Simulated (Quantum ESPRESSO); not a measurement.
# AlAs (F-43m): converging a phonon run, part 3 of 8

Wanted: convergence of the phonon frequencies of AlAs (F-43m).

Quantum ESPRESSO 7.5; DFT LDA, scalar-relativistic, plane waves, PseudoDojo norm-conserving pseudopotentials.

So far. Step 6 (Zone-centre analysis): The rule moves no optical mode by more than 0.1 cm⁻¹. Step 7 (Modes along a direction of q (1 0 0)): The field moves one mode, from 359 to 394 cm⁻¹; the others stay. The relaxed cell has a = 5.624 Å (conventional setting).

### Step 11. Zone-centre response, cutoff 40 Ry

It starts from a fresh copy of the ground state of step 10.

ph.in

```
phonons
 &inputph
    prefix='x',
    outdir='./tmp',
    fildyn='s.dyn',
    tr2_ph=1.0d-18,
    epsil=.true.,
 /
0.000000000000 0.000000000000 0.000000000000
```

The run is started by

```bash
OMP_NUM_THREADS=1 mpirun -n 4 ph.x -nk 4 -in ph.in > ph.out
```

Output:

```text
[banners, grids, parts of the stress and lines that vanish by symmetry left out]
[banner, memory and clock lines left out]
Program PHONON v.7.5

[...]
Exchange-correlation= PW
                           (   1   4   0   0   0   0   0)
[...]
kinetic-energy cut-off    =      40.0000  Ry
     charge density cut-off    =     160.0000  Ry
     convergence threshold     =      1.0E-18
[...]
Exchange-correlation= PW
                           (   1   4   0   0   0   0   0)
[...]
q = (   0.0000000   0.0000000   0.0000000 )
     25 Sym.Ops. (with q -> -q+G )
     G cutoff =  457.7891  (  10177 G-vectors)     FFT grid: ( 32, 32, 32)
     number of k points=    72
[...]
Mode symmetry, T_d (-43m)  point group:
[...]
Dielectric constant
[...]
End of electric fields calculation
          Dielectric constant in cartesian axis
          (       9.065861062       0.000000000      -0.000000000 )
[...]
Ey  (       -0.00000        2.21368       -0.00000 )
      Ez  (        0.00000       -0.00000        2.21368 )
           atom    2  As    Mean Z*:       -1.40466
      Ex  (       -1.40466       -0.00000       -0.00000 )
      Ey  (       -0.00000       -1.40466       -0.00000 )
      Ez  (       -0.00000       -0.00000       -1.40466 )
          Effective charges Sum: Mean:        0.80903
[...]
Effective charges (d Force / dE) in cartesian axis with asr applied:
           atom    1  Al    Mean Z*:        1.80917
[...]
atom    2  As    Mean Z*:       -1.80917
[...]
q = (    0.000000000   0.000000000   0.000000000 )
[...]
freq (    1) =       0.042466 [THz] =       1.416499 [cm-1]
     freq (    2) =       0.042466 [THz] =       1.416499 [cm-1]
     freq (    3) =       0.042466 [THz] =       1.416499 [cm-1]
     freq (    4) =      10.594314 [THz] =     353.388292 [cm-1]
     freq (    5) =      10.594314 [THz] =     353.388292 [cm-1]
     freq (    6) =      10.594314 [THz] =     353.388292 [cm-1]
[...]
Mode symmetry, T_d (-43m)  point group:
     freq (   1-   3) =          1.4  [cm-1]   --> T_2  G_15 P_4   I+R
     freq (   4-   6) =        353.4  [cm-1]   --> T_2  G_15 P_4   I+R
```

Wall time 85 s (4 MPI ranks of Arm Neoverse V1, shared host).

### Step 12. Self-consistent run for the response, cutoff 52 Ry

scf.in

```
 &control
    calculation='scf',
    prefix='x',
    outdir='./tmp',
    pseudo_dir='./pseudo',
    tprnfor=.true.,
    tstress=.true.,
 /
 &system
    ibrav=2,
    celldm(1)=10.62802548,
    nat=2,
    ntyp=2,
    ecutwfc=52.0,
    occupations='fixed',
    nbnd=11,
 /
 &electrons
    conv_thr=1.0d-12,
    mixing_beta=0.7,
    electron_maxstep=100,
 /
ATOMIC_SPECIES
 Al     26.9815  Al.upf
 As     74.9216  As.upf
ATOMIC_POSITIONS crystal
 Al     0.000000000   0.000000000   0.000000000
 As     0.250000000   0.250000000   0.250000000
K_POINTS automatic
 12 12 12 0 0 0
```

The run is started by

```bash
OMP_NUM_THREADS=1 mpirun -n 4 pw.x -nk 4 -in scf.in > scf.out
```

Output:

```text
[banners, grids, parts of the stress and lines that vanish by symmetry left out]
[banner, memory and clock lines left out]
Program PWSCF v.7.5

[...]
kinetic-energy cutoff     =      52.0000  Ry
     charge density cutoff     =     208.0000  Ry
     scf convergence threshold =      1.0E-12
[...]
Exchange-correlation= SLA  PW   NOGX NOGC
                           (   1   4   0   0   0   0   0)
[...]
24 Sym. Ops. (no inversion) found
[...]
number of k points=    72
[...]
End of self-consistent calculation
[...]
highest occupied, lowest unoccupied level (ev):     6.4609    7.8338
!    total energy              =    -216.03603004 Ry
[...]
convergence has been achieved in  10 iterations
[...]
atom    1 type  1   force =     0.00000000   -0.00000000    0.00000000
     atom    2 type  2   force =    -0.00000000    0.00000000   -0.00000000
     Total force =     0.000000     Total SCF correction =     0.000000
[...]
total   stress  (Ry/bohr**3)                   (kbar)     P=    -2242.12
[...]
XML data file, charge density, pseudopotentials, collected wavefunctions
```

Run time: 9.1 s. Hardware: 4 MPI ranks.

### Step 13. Linear response at Γ, cutoff 52 Ry

It starts from a fresh copy of the ground state of step 12.

ph.in is that of step 11.

The run is started by

```bash
OMP_NUM_THREADS=1 mpirun -n 4 ph.x -nk 4 -in ph.in > ph.out
```

Output:

```text
[banners, grids, parts of the stress and lines that vanish by symmetry left out]
[banner, memory and clock lines left out]
Program PHONON v.7.5

[...]
Exchange-correlation= PW
                           (   1   4   0   0   0   0   0)
[...]
kinetic-energy cut-off    =      52.0000  Ry
     charge density cut-off    =     208.0000  Ry
     convergence threshold     =      1.0E-18
[...]
Exchange-correlation= PW
                           (   1   4   0   0   0   0   0)
[...]
q = (   0.0000000   0.0000000   0.0000000 )
     25 Sym.Ops. (with q -> -q+G )
     G cutoff =  595.1258  (  15185 G-vectors)     FFT grid: ( 36, 36, 36)
     number of k points=    72
[...]
Mode symmetry, T_d (-43m)  point group:
[...]
Dielectric constant
[...]
End of electric fields calculation
          Dielectric constant in cartesian axis
          (       9.349724897       0.000000000      -0.000000000 )
[...]
Ey  (        0.00000        2.14567        0.00000 )
      Ez  (        0.00000        0.00000        2.14567 )
           atom    2  As    Mean Z*:       -1.95532
      Ex  (       -1.95532       -0.00000       -0.00000 )
      Ey  (       -0.00000       -1.95532        0.00000 )
      Ez  (       -0.00000        0.00000       -1.95532 )
          Effective charges Sum: Mean:        0.19035
[...]
Effective charges (d Force / dE) in cartesian axis with asr applied:
           atom    1  Al    Mean Z*:        2.05049
[...]
atom    2  As    Mean Z*:       -2.05049
[...]
q = (    0.000000000   0.000000000   0.000000000 )
[...]
freq (    1) =      -0.029666 [THz] =      -0.989558 [cm-1]
     freq (    2) =      -0.029666 [THz] =      -0.989558 [cm-1]
     freq (    3) =      -0.029666 [THz] =      -0.989558 [cm-1]
     freq (    4) =      10.702978 [THz] =     357.012933 [cm-1]
     freq (    5) =      10.702978 [THz] =     357.012933 [cm-1]
     freq (    6) =      10.702978 [THz] =     357.012933 [cm-1]
[...]
Mode symmetry, T_d (-43m)  point group:
     freq (   1-   3) =         -1.0  [cm-1]   --> T_2  G_15 P_4   I+R
     freq (   4-   6) =        357.0  [cm-1]   --> T_2  G_15 P_4   I+R
```

The job ended after 3.3 min (4 MPI ranks).

### Step 14. Self-consistent run for the response, cutoff 64 Ry

Changes to scf.in since step 12:

```diff
@@ -13,3 +13,3 @@
     ntyp=2,
-    ecutwfc=52.0,
+    ecutwfc=64.0,
     occupations='fixed',
```

The run is started by

```bash
OMP_NUM_THREADS=1 mpirun -n 4 pw.x -nk 4 -in scf.in > scf.out
```

Output:

```text
[banners, grids, parts of the stress and lines that vanish by symmetry left out]
[banner, memory and clock lines left out]
Program PWSCF v.7.5

[...]
kinetic-energy cutoff     =      64.0000  Ry
     charge density cutoff     =     256.0000  Ry
     scf convergence threshold =      1.0E-12
[...]
Exchange-correlation= SLA  PW   NOGX NOGC
                           (   1   4   0   0   0   0   0)
[...]
24 Sym. Ops. (no inversion) found
[...]
number of k points=    72
[...]
End of self-consistent calculation
[...]
highest occupied, lowest unoccupied level (ev):     6.4639    7.7919
!    total energy              =    -216.69624612 Ry
[...]
convergence has been achieved in  11 iterations
[...]
atom    1 type  1   force =     0.00000000    0.00000000    0.00000000
     atom    2 type  2   force =    -0.00000000    0.00000000   -0.00000000
     Total force =     0.000000     Total SCF correction =     0.000000
[...]
total   stress  (Ry/bohr**3)                   (kbar)     P=     -272.29
[...]
XML data file, charge density, pseudopotentials, collected wavefunctions
```

Wall time 12 s (4 MPI ranks).

### Step 15. Zone-centre response, cutoff 64 Ry

It starts from a fresh copy of the ground state of step 14.

ph.in is that of step 13.

The run is started by

```bash
OMP_NUM_THREADS=1 mpirun -n 4 ph.x -nk 4 -in ph.in > ph.out
```

Output:

```text
[banners, grids, parts of the stress and lines that vanish by symmetry left out]
[banner, memory and clock lines left out]
Program PHONON v.7.5

[...]
Exchange-correlation= PW
                           (   1   4   0   0   0   0   0)
[...]
kinetic-energy cut-off    =      64.0000  Ry
     charge density cut-off    =     256.0000  Ry
     convergence threshold     =      1.0E-18
[...]
Exchange-correlation= PW
                           (   1   4   0   0   0   0   0)
[...]
q = (   0.0000000   0.0000000   0.0000000 )
     25 Sym.Ops. (with q -> -q+G )
     G cutoff =  732.4625  (  20827 G-vectors)     FFT grid: ( 40, 40, 40)
     number of k points=    72
[...]
Mode symmetry, T_d (-43m)  point group:
[...]
Dielectric constant
[...]
End of electric fields calculation
          Dielectric constant in cartesian axis
          (       9.439352239       0.000000000       0.000000000 )
[...]
Ey  (        0.00000        2.13175        0.00000 )
      Ez  (       -0.00000       -0.00000        2.13175 )
           atom    2  As    Mean Z*:       -2.12445
      Ex  (       -2.12445        0.00000        0.00000 )
      Ey  (        0.00000       -2.12445       -0.00000 )
      Ez  (       -0.00000        0.00000       -2.12445 )
          Effective charges Sum: Mean:        0.00730
[...]
Effective charges (d Force / dE) in cartesian axis with asr applied:
           atom    1  Al    Mean Z*:        2.12810
[...]
atom    2  As    Mean Z*:       -2.12810
[...]
q = (    0.000000000   0.000000000   0.000000000 )
[...]
freq (    1) =      -0.052006 [THz] =      -1.734729 [cm-1]
     freq (    2) =      -0.052006 [THz] =      -1.734729 [cm-1]
     freq (    3) =      -0.052006 [THz] =      -1.734729 [cm-1]
     freq (    4) =      10.747360 [THz] =     358.493341 [cm-1]
     freq (    5) =      10.747360 [THz] =     358.493341 [cm-1]
     freq (    6) =      10.747360 [THz] =     358.493341 [cm-1]
[...]
Mode symmetry, T_d (-43m)  point group:
     freq (   1-   3) =         -1.7  [cm-1]   --> T_2  G_15 P_4   I+R
     freq (   4-   6) =        358.5  [cm-1]   --> T_2  G_15 P_4   I+R
```

It took 4.2 min on 4 MPI ranks.

The highest optical mode without the LO-TO term lies at 358.5 cm⁻¹, +1.5 from the run before.

### Step 16. Linear response at Γ, cutoff 80 Ry

It starts from a fresh copy of the ground state of step 4.

ph.in is that of step 15.

Output:

```text
[banners, grids, parts of the stress and lines that vanish by symmetry left out]
[banner, memory and clock lines left out]
Program PHONON v.7.5

[...]
Exchange-correlation= PW
                           (   1   4   0   0   0   0   0)
[...]
kinetic-energy cut-off    =      80.0000  Ry
     charge density cut-off    =     320.0000  Ry
     convergence threshold     =      1.0E-18
[...]
Exchange-correlation= PW
                           (   1   4   0   0   0   0   0)
[...]
q = (   0.0000000   0.0000000   0.0000000 )
     25 Sym.Ops. (with q -> -q+G )
     G cutoff =  915.5781  (  29003 G-vectors)     FFT grid: ( 45, 45, 45)
     number of k points=    72
[...]
Mode symmetry, T_d (-43m)  point group:
[...]
Dielectric constant
[...]
End of electric fields calculation
          Dielectric constant in cartesian axis
          (       9.454206415       0.000000000      -0.000000000 )
[...]
Ey  (       -0.00000        2.13013        0.00000 )
      Ez  (       -0.00000        0.00000        2.13013 )
           atom    2  As    Mean Z*:       -2.13690
      Ex  (       -2.13690        0.00000        0.00000 )
      Ey  (        0.00000       -2.13690        0.00000 )
      Ez  (        0.00000        0.00000       -2.13690 )
          Effective charges Sum: Mean:       -0.00678
[...]
Effective charges (d Force / dE) in cartesian axis with asr applied:
           atom    1  Al    Mean Z*:        2.13352
[...]
atom    2  As    Mean Z*:       -2.13352
[...]
q = (    0.000000000   0.000000000   0.000000000 )
[...]
freq (    1) =       0.122172 [THz] =       4.075206 [cm-1]
     freq (    2) =       0.122172 [THz] =       4.075206 [cm-1]
     freq (    3) =       0.122172 [THz] =       4.075206 [cm-1]
     freq (    4) =      10.759874 [THz] =     358.910768 [cm-1]
     freq (    5) =      10.759874 [THz] =     358.910768 [cm-1]
     freq (    6) =      10.759874 [THz] =     358.910768 [cm-1]
[...]
Mode symmetry, T_d (-43m)  point group:
     freq (   1-   3) =          4.1  [cm-1]   --> T_2  G_15 P_4   I+R
     freq (   4-   6) =        358.9  [cm-1]   --> T_2  G_15 P_4   I+R
```

Run time: 6.6 min. Hardware: 4 MPI ranks.

The highest optical mode without the LO-TO term lies at 358.9 cm⁻¹, +0.4 from the run before.

### Step 17. Self-consistent run for the response, cutoff 100 Ry

Changes to scf.in since step 14:

```diff
@@ -13,3 +13,3 @@
     ntyp=2,
-    ecutwfc=64.0,
+    ecutwfc=100.0,
     occupations='fixed',
```

The run is started by

```bash
OMP_NUM_THREADS=1 mpirun -n 4 pw.x -nk 4 -in scf.in > scf.out
```

Output:

```text
[banners, grids, parts of the stress and lines that vanish by symmetry left out]
[banner, memory and clock lines left out]
Program PWSCF v.7.5

[...]
kinetic-energy cutoff     =     100.0000  Ry
     charge density cutoff     =     400.0000  Ry
     scf convergence threshold =      1.0E-12
[...]
Exchange-correlation= SLA  PW   NOGX NOGC
                           (   1   4   0   0   0   0   0)
[...]
24 Sym. Ops. (no inversion) found
[...]
number of k points=    72
[...]
c_bands:  1 eigenvalues not converged
[...]
End of self-consistent calculation
[...]
highest occupied, lowest unoccupied level (ev):     6.4628    7.7855
!    total energy              =    -216.74464426 Ry
[...]
convergence has been achieved in  11 iterations
[...]
atom    1 type  1   force =     0.00000000    0.00000000    0.00000000
     atom    2 type  2   force =     0.00000000    0.00000000    0.00000000
     Total force =     0.000000     Total SCF correction =     0.000000
[...]
total   stress  (Ry/bohr**3)                   (kbar)     P=        0.05
[...]
XML data file, charge density, pseudopotentials, collected wavefunctions
```

Elapsed: 22 s, on 4 MPI ranks; 87 s of CPU time.

### Step 18. Zone-centre response, cutoff 100 Ry

It starts from a fresh copy of the ground state of step 17.

ph.in is that of step 16.

The run is started by

```bash
OMP_NUM_THREADS=1 mpirun -n 4 ph.x -nk 4 -in ph.in > ph.out
```

Output:

```text
[banners, grids, parts of the stress and lines that vanish by symmetry left out]
[banner, memory and clock lines left out]
Program PHONON v.7.5

[...]
Exchange-correlation= PW
                           (   1   4   0   0   0   0   0)
[...]
kinetic-energy cut-off    =     100.0000  Ry
     charge density cut-off    =     400.0000  Ry
     convergence threshold     =      1.0E-18
[...]
Exchange-correlation= PW
                           (   1   4   0   0   0   0   0)
[...]
q = (   0.0000000   0.0000000   0.0000000 )
     25 Sym.Ops. (with q -> -q+G )
     G cutoff = 1144.4727  (  40677 G-vectors)     FFT grid: ( 48, 48, 48)
     number of k points=    72
[...]
Mode symmetry, T_d (-43m)  point group:
[...]
Dielectric constant
[...]
End of electric fields calculation
          Dielectric constant in cartesian axis
          (       9.453899550      -0.000000000      -0.000000000 )
[...]
Ey  (       -0.00000        2.13015        0.00000 )
      Ez  (       -0.00000        0.00000        2.13015 )
           atom    2  As    Mean Z*:       -2.13599
      Ex  (       -2.13599       -0.00000       -0.00000 )
      Ey  (        0.00000       -2.13599        0.00000 )
      Ez  (       -0.00000       -0.00000       -2.13599 )
          Effective charges Sum: Mean:       -0.00585
[...]
Effective charges (d Force / dE) in cartesian axis with asr applied:
           atom    1  Al    Mean Z*:        2.13307
[...]
atom    2  As    Mean Z*:       -2.13307
[...]
q = (    0.000000000   0.000000000   0.000000000 )
[...]
freq (    1) =       0.118869 [THz] =       3.965028 [cm-1]
     freq (    2) =       0.118869 [THz] =       3.965028 [cm-1]
     freq (    3) =       0.118869 [THz] =       3.965028 [cm-1]
     freq (    4) =      10.761707 [THz] =     358.971897 [cm-1]
     freq (    5) =      10.761707 [THz] =     358.971897 [cm-1]
     freq (    6) =      10.761707 [THz] =     358.971897 [cm-1]
[...]
Mode symmetry, T_d (-43m)  point group:
     freq (   1-   3) =          4.0  [cm-1]   --> T_2  G_15 P_4   I+R
     freq (   4-   6) =        359.0  [cm-1]   --> T_2  G_15 P_4   I+R
```

The job ended after 7.9 min (4 MPI ranks).

The highest optical mode without the LO-TO term lies at 359.0 cm⁻¹, +0.1 from the run before.

### Step 19. The series together: ecutwfc

No sum rule. Series, by row:

```
ecutwfc (Ry)  mode 1 (cm⁻¹)  mode 2 (cm⁻¹)  mode 3 (cm⁻¹)  mode 4 (cm⁻¹)  mode 5 (cm⁻¹)  mode 6 (cm⁻¹)  mean ε∞  pressure (GPa)  CPU time (s)
          28          -4.36          -4.36          -4.36          319.7          319.7          319.7    8.653           -1551         212.4
          40           1.42           1.42           1.42          353.4          353.4          353.4    9.066          -797.8         355.4
          52          -0.99          -0.99          -0.99            357            357            357     9.35          -224.2           826
          64          -1.73          -1.73          -1.73          358.5          358.5          358.5    9.439          -27.23          1044
          80           4.08           4.08           4.08          358.9          358.9          358.9    9.454           -0.12          1666
         100           3.97           3.97           3.97            359            359            359    9.454            0.01          1982
```

Shifts of the modes along the series. The frequency less that of the tightest run, optical mode 1 by ecutwfc:

```
ecutwfc (Ry)  frequency less that of the tightest run, optical mode 1 (cm⁻¹)
        28.0                                                           -39.3
        40.0                                                           -5.58
        52.0                                                           -1.96
        64.0                                                           -0.48
        80.0                                                           -0.06
       100.0                                                               0
```

The optical modes lie up to 39.3 cm⁻¹ from the reference run of the series, and 0.06 cm⁻¹ in the run next to it. These are the frequencies of ph.x before the sum rule.

### Step 20. Self-consistent run for the response, k mesh 2×2×2

Changes to scf.in since step 17:

```diff
@@ -13,3 +13,3 @@
     ntyp=2,
-    ecutwfc=100.0,
+    ecutwfc=80.0,
     occupations='fixed',
@@ -29,2 +29,2 @@
 K_POINTS automatic
- 12 12 12 0 0 0
+ 2 2 2 0 0 0
```

The run is started by

```bash
OMP_NUM_THREADS=1 mpirun -n 4 pw.x -nk 2 -in scf.in > scf.out
```

Output:

```text
[banners, grids, parts of the stress and lines that vanish by symmetry left out]
[banner, memory and clock lines left out]
Program PWSCF v.7.5

[...]
kinetic-energy cutoff     =      80.0000  Ry
     charge density cutoff     =     320.0000  Ry
     scf convergence threshold =      1.0E-12
[...]
Exchange-correlation= SLA  PW   NOGX NOGC
                           (   1   4   0   0   0   0   0)
[...]
24 Sym. Ops. (no inversion) found
[...]
number of k points=     3
[...]
End of self-consistent calculation
[...]
highest occupied, lowest unoccupied level (ev):     6.8102    7.8330
!    total energy              =    -216.59155795 Ry
[...]
convergence has been achieved in  12 iterations
[...]
atom    1 type  1   force =     0.00000000    0.00000000    0.00000000
     atom    2 type  2   force =     0.00000000    0.00000000    0.00000000
     Total force =     0.000000     Total SCF correction =     0.000000
[...]
total   stress  (Ry/bohr**3)                   (kbar)     P=       51.51
[...]
XML data file, charge density, pseudopotentials, collected wavefunctions
```

Run time: 2.2 s. Hardware: 4 MPI ranks.

(Part 3 of 8 ends here.)

[Host names and launcher messages were left out of these logs when they were recorded.]

[Logs are printed without paths, hosts, clocks, repeated set-up lines and the standing remarks that a program may print on its own settings, such as how far it seeks lower states.]

[Hosts, paths, dates, database ids (printed as entryN), source tags and the programs' standing remarks are cut or masked in the printed files.]
